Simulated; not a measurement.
# Charge state 0 of V_Zn in ZnO (P6_3mc), part 2 of 2

Wanted: the geometry of V_Zn at charge 0 in ZnO (P6_3mc), and the states that it brings. We take a cell of 72 host atoms with 1 Zn taken out.

Plane-wave PAW DFT, r2SCAN; relaxation and single points of a defect supercell.

So far: The starting structure; Relaxation, r2SCAN.

### 3. Levels and charges at this geometry

Level of this step: plane-wave PAW DFT, r2SCAN; single point of a neutral defect supercell on the structure relaxed with r2SCAN; PAW set soft_1.

The relaxed structure is kept and the sampling changed to a 2×2×2 shifted mesh. This run also reports how far each state near the gap is spread.

The sampling is now a 2×2×2 shifted mesh.

Input file q0.point/input.yaml:

```yaml
crystal:
  checkpoint: "../q0.relax_smeared.run"
  host: checkpoint
basis:
  ecutwfc: 500
  xc_grid: 2
hamiltonian:
  xc: r2scan
  pseudopotentials: { kind: paw, paw: { folder: soft_1 } }
kpoints:
  mp_grid: { grid: [2, 2, 2], shift: [0.5, 0.5, 0.5] }
scf:
  occupations: { method: fermi_dirac, width: 0.01 }
  max_iter: 100
output:
  forces: true
  eigenvalues: true
  charged_corrections:
    epsilon: [5.3, 5.3, 5.34]
    static_epsilon: [10.07, 10.07, 10.93]
    defect_position: [0.444444, 0.555556, 0.500209]
  eigenstates: { localisation: true }
  populations: true
  band_densities: [{ bands: [v1, v1] }, { bands: [c1, c1] }]
  write_density: true
  write_potential: true
  volumetric_format: npy
checkpoint:
  read: "../q0.relax_smeared.run"
  write: "../q0.point.run"
  compress: false
  write_wavefunctions: false
  write_every: 100000
```

On the command line:

```console
dft run input.yaml --threads 8 --pin off --max-ram 15073MiB --backend cpu --events-out ev --progress --plain --runs-dir out
```

Numbers of over 12 decimals in the logs are rounded to 6 here.

The program printed:

```text
[...]
crystal.checkpoint: the structure is that of <dir>, a `relax` run, at its step 7: its result, under r2scan at a charge of 0 e; 71 atoms read, 0 with a starting moment; crystal.structure_sha256 for this input is
[...]
Crystal: 71 atoms, lattice volume = 812.558 Å³
Basis set: ecut = 500 eV, 20719 PW (Γ), exchange–correlation on 144×144×150 points (8 copies of the dense FFT grid, shifted against one another)
Bands: 389, of which v1, the nominal top of the filled ones, is band 318 counted from 1 (317 counted from 0)
Symmetry: 1 space group operations
[...]
k-points: 4 of 8 (time reversal used)
[...]
Stability of the state it starts from, as read at its close in the unpolarized treatment: not read negative (Ritz values of 1 − χ₀K, real part plus size of imaginary part, from 1.1 to 1.2, by its mixing steps under no symmetry)
[...]
SCF iter  22: F=-136885.041455 eV  HF=-136885.041455 eV  |F-HF|=8.26e-8  |Δ(HF+E_count)|=   4.54e-9  Δρ=3.63e-6  dr2=9.29e-8  dr2_τ=1.47e-9  ethr=1.57e-11  ⟨swp⟩=8.0  Hψ=9071  notcnv=0
SCF 1 converged in 22 iterations: F = -136885.041455 eV  dr2 = 9.29e-8
[...]
SCF converged after 22 iterations
Free energy (F): -136885.041455 eV
[...]
Internal energy: -136885.027902 eV  (E = F + TS)
E sigma→0 (E₀):  -136885.034678 eV
Entropy (-TS):   -0.013554 eV (-0.191 meV/atom)
Fermi energy:    7.177098 eV
[...]
--- Forces (eV/Å), atoms counted from 1 ---
  atom   1  Zn     0.07372842    -0.00915209    -0.00217499
  atom   2  Zn     0.01205266     0.01978804    -0.00412548
  [... 6 atoms left out ...]
  atom   9  Zn     0.06085190    -0.03071613    -0.01484695
  [... 1 atom left out ...]
  atom  11  O      0.04352607    -0.06615884     0.01508276
  [... 1 atom left out ...]
  atom  13  Zn     0.00911679     0.05456493     0.01178698
  [... 19 atoms left out ...]
  atom  33  Zn     0.05179969    -0.01838725     0.04921699
  [... 1 atom left out ...]
  atom  35  O      0.01883164    -0.01425955    -0.00469351
  [... 1 atom left out ...]
  atom  37  Zn    -0.02280436     0.01936372    -0.02358864
  [... 1 atom left out ...]
  atom  39  O     -0.02470007     0.01045420     0.03949325
  atom  40  Zn     0.04827528    -0.02270039     0.00397114
  [... 1 atom left out ...]
  atom  42  O      0.08634083    -0.01155746     0.00448918
  [... 1 atom left out ...]
  atom  44  Zn    -0.06039104    -0.02325680     0.00026031
  [... 27 atoms left out ...]
  max |Σ_I F_I| component: 2.71e-3 eV/Å
--- Band table (eV) ---
[...]
[... further k-points left out ...]
--- Löwdin populations: 71 sites ---
  site symbol       q [e]
     0     Zn     10.5048
     1     Zn     10.5027
  [... 6 atoms left out ...]
     8     Zn     10.4893
  [... 1 atom left out ...]
    10      O      7.2184
  [... 1 atom left out ...]
    12     Zn     10.4872
  [... 19 atoms left out ...]
    32     Zn     10.4878
  [... 1 atom left out ...]
    34      O      7.2155
  [... 1 atom left out ...]
    36     Zn     10.4869
  [... 1 atom left out ...]
    38      O      7.2412
    39     Zn     10.4891
  [... 1 atom left out ...]
    41      O      7.2179
  [... 1 atom left out ...]
    43     Zn     10.4873
  [... 27 atoms left out ...]
  spilling = 0.009198 (of n_electrons = 636.000000)
--- Band densities, each state counted as filled ---
  window                                       electrons  max residual (eV)  cut levels
  bands: [v1, v1]                               2.000000             3.8e-9           0
  bands: [c1, c1]                               2.000000             2.3e-6           0
```

Run time: 2.2 min. Hardware: 8 threads of Arm Neoverse V2, shared host; peak memory 7.1 GiB.

In the SCF lines HF is the Harris–Foulkes energy and dr2 the Hartree energy of the density residual, in eV; the loop may stop once dr2 is under the threshold and the program's other checks hold. Hψ counts applications of the Hamiltonian.

Under r2SCAN at a 2×2×2 shifted mesh the largest force component on this structure is 0.10 eV/Å, so it isn't at rest in these settings.

States next to the filling edge at the first k-point, on the run's own zero (eigenstates.tsv). The participation number counts the atoms that a state is spread over, of 71; bands count from 0.

| spin | band | energy (eV) | occupation | participation | largest share on | share |
| --- | --- | --- | --- | --- | --- | --- |
| both | 313 | 6.839 | 2.00 | 45.8 | O39 | 0.06 |
| both | 314 | 6.870 | 2.00 | 50.4 | O39 | 0.06 |
| both | 315 | 6.920 | 2.00 | 34.3 | O39 | 0.09 |
| both | 316 | 6.971 | 2.00 | 35.9 | O11 | 0.10 |
| both | 317 | 7.101 | 2.00 | 13.9 | O39 | 0.23 |
| both | 318 | 7.173 | 1.20 | 19.4 | O35 | 0.17 |
| both | 319 | 10.079 | 0.00 | 69.4 | O54 | 0.02 |
| both | 320 | 10.931 | 0.00 | 58.4 | O62 | 0.03 |
| both | 321 | 11.031 | 0.00 | 57.5 | Zn34 | 0.03 |
| both | 322 | 11.272 | 0.00 | 66.8 | O4 | 0.02 |
| both | 323 | 11.871 | 0.00 | 56.2 | O27 | 0.03 |

Löwdin populations of the atoms near the centre, and their excess over far atoms of the same element, which can also hold differences between inequivalent host sites (the log counts sites from 0):

| atom | distance from the centre (Å) | electrons | excess |
| --- | --- | --- | --- |
| O39 | 2.02 | 7.241 | -0.069 |
| O11 | 2.03 | 7.218 | -0.092 |
| O35 | 2.04 | 7.215 | -0.095 |
| O42 | 2.04 | 7.218 | -0.092 |
| Zn13 | 3.07 | 10.487 | -0.015 |
| Zn37 | 3.08 | 10.487 | -0.015 |
| Zn44 | 3.08 | 10.487 | -0.015 |
| Zn33 | 3.09 | 10.488 | -0.014 |

Electrostatic potential energy in the ac plane at fractional y = 0.556, through the centre, with atoms of Zn and O within 0.45 Å of it. With pseudopotentials it is smooth inside the atoms' cores, unlike the true potential.

Values in eV, 13 rows by 16 columns, each cell a mean:
```
  0 -31 -29   3  10   6 -28 -39  -9  10   9 -11 -35 -17   8  10
 10   9   9  11  11  11   8   6  10  11  11  10   8  10  11  11
  9  11  11   9   5   8  11  11  10   6   7  10  11  11   7   5
  5 -23 -19   6   0   6 -14 -29   0   2   4  -1 -27  -9   5   3
  9 -14 -11  10  10  12   0 -10   8  11  10   3 -18  -3  11  11
  6 -17 -18   5  12  14  15  15  15  14  11  -4 -22  -6  10  11
 -3 -44 -45  -5  12  15  15  15  15  14   9 -26 -49 -31   7  10
  9  -4  -4   9  12  14  15  15  15  13  11   4  -8   2  10  11
 10  11  11  10   9  10  12  13  11   9   9  11  11  11   9   9
  8  -1   0   7  -3   4   6   1   7  -1   3   7  -4   5   3  -1
  6 -29 -27   7   7   9 -18 -33  -2   8   9  -5 -34 -13   9   7
 10  -1   0  10  11  11   3  -5   9  11  11   7  -5   5  11  11
 -4 -41 -39  -1  10   6 -28 -40 -10  10   9 -20 -45 -27   7  10
```
Columns run along a (9.6 Å; values clipped at the 3rd and 97th percentile), rows up along c (10.3 Å). Atoms in or near the plane, at fractional coordinates: Zn at (0.11, 0.00), O at (0.11, 0.19), Zn at (0.12, 0.50), O at (0.11, 0.69), Zn at (0.44, 0.99), O at (0.45, 0.18), O at (0.45, 0.70), Zn at (0.78, 0.00), O at (0.78, 0.19), Zn at (0.77, 0.50), O at (0.78, 0.69).

Valence density in the ac plane at fractional y = 0.556, through the centre, with atoms of Zn and O within 0.45 Å of it. It is the smooth field of the valence electrons, not physical close to the nuclei.

Ten steps, logarithmic in the rise over the least value, from '0' (0 e/Å³) to '9' (30 e/Å³), each cell a mean:
```
137852111148962111137852111
112321111123421111112321111
000000111001100111000000111
000000000000000000000000000
000000010001110010000000011
123321111123331111112321111
135642111235652111135652111
146652111136652111146652100
124431000023431000124431000
012221000001100000012211000
024541000000000000125531000
138973100000000000148962111
136862111000000011147852111
112321111000000011112321111
000000110000000011000000111
000000000000000000000000000
000000111000000111000000011
112321111112221111112321111
135652111135542111135642111
146652100146653100146652100
124431000134542000124431000
012221000012221000012211000
124531000023421000124531000
148972100148962101148962111
```
Columns run along a (9.6 Å), rows up along c (10.3 Å). Atoms in or near the plane, at fractional coordinates: Zn at (0.11, 0.00), O at (0.11, 0.19), Zn at (0.12, 0.50), O at (0.11, 0.69), Zn at (0.44, 0.99), O at (0.45, 0.18), O at (0.45, 0.70), Zn at (0.78, 0.00), O at (0.78, 0.19), Zn at (0.77, 0.50), O at (0.78, 0.69).

### 4. Summary of results

| Property | Result |
| --- | --- |
| charge | 0 |
| total moment | none, the run has no spin polarisation |
| energy over the lowest state of this charge, uncorrected | 0.05 eV |
| energy gained in the first finished relaxation of this state as set up | 1.62 eV, from the randomly displaced start |
| largest displacement from the ideal sites | 0.10 Å |
| atoms nearest to the centre | O 2.02, O 2.03, O 2.04, O 2.04, Zn 3.07, Zn 3.08, Zn 3.08, Zn 3.09, Zn 3.09, Zn 3.10, Zn 3.13, Zn 3.14 Å |
| states at the filling edge | filled in part |

What this shows: At charge 0 the cell relaxes by 1.62 eV from its start (a figure that depends in part on that start) in its first finished relaxation; after the last one (r2SCAN) atoms stand up to 0.10 Å from the ideal sites. place-levels (r2SCAN) holds charge 0 at 2 μB (lowest) and 0 μB (0.05 eV over the lowest), and puts (+1/0) at 0.00 eV (with band filling) and (0/−1) at 0.16 eV above the valence top, with a gap of 1.30 eV. Another run of this charge, with another spin or start, lies 0.05 eV lower under r2SCAN at a 2×2×2 shifted mesh, a margin that sampling or further relaxation can turn. The energy fell by 1.617 eV from the randomly displaced start; against the sites as typed, O35 ends farthest off, by 0.10 Å, once the mean shift is taken out. Under r2SCAN at a 2×2×2 shifted mesh, some levels at the filling edge are filled in part, under a smearing of 0.01 eV. Fixed occupations did not converge here, and a width of 0.01 eV did. What this leaves open: r2SCAN makes the gap too small and tends to spread out bound carriers; force components of up to 0.10 eV/Å remain in a run at the final settings.

[Logs are printed without paths, hosts, clocks, repeated set-up lines and the standing remarks that a program may print on its own settings, such as how far it seeks lower states.]

[Hosts, paths, dates, database ids (printed as entryN), source tags and the programs' standing remarks are cut or masked in the printed files.]

[A defect's name tells the site on which it was built; relaxed atoms can leave that site.]

[For some hosts the program warned that the k-mesh of the response run may be too coarse for force constants and the static dielectric constant; such warnings are not shown here.]
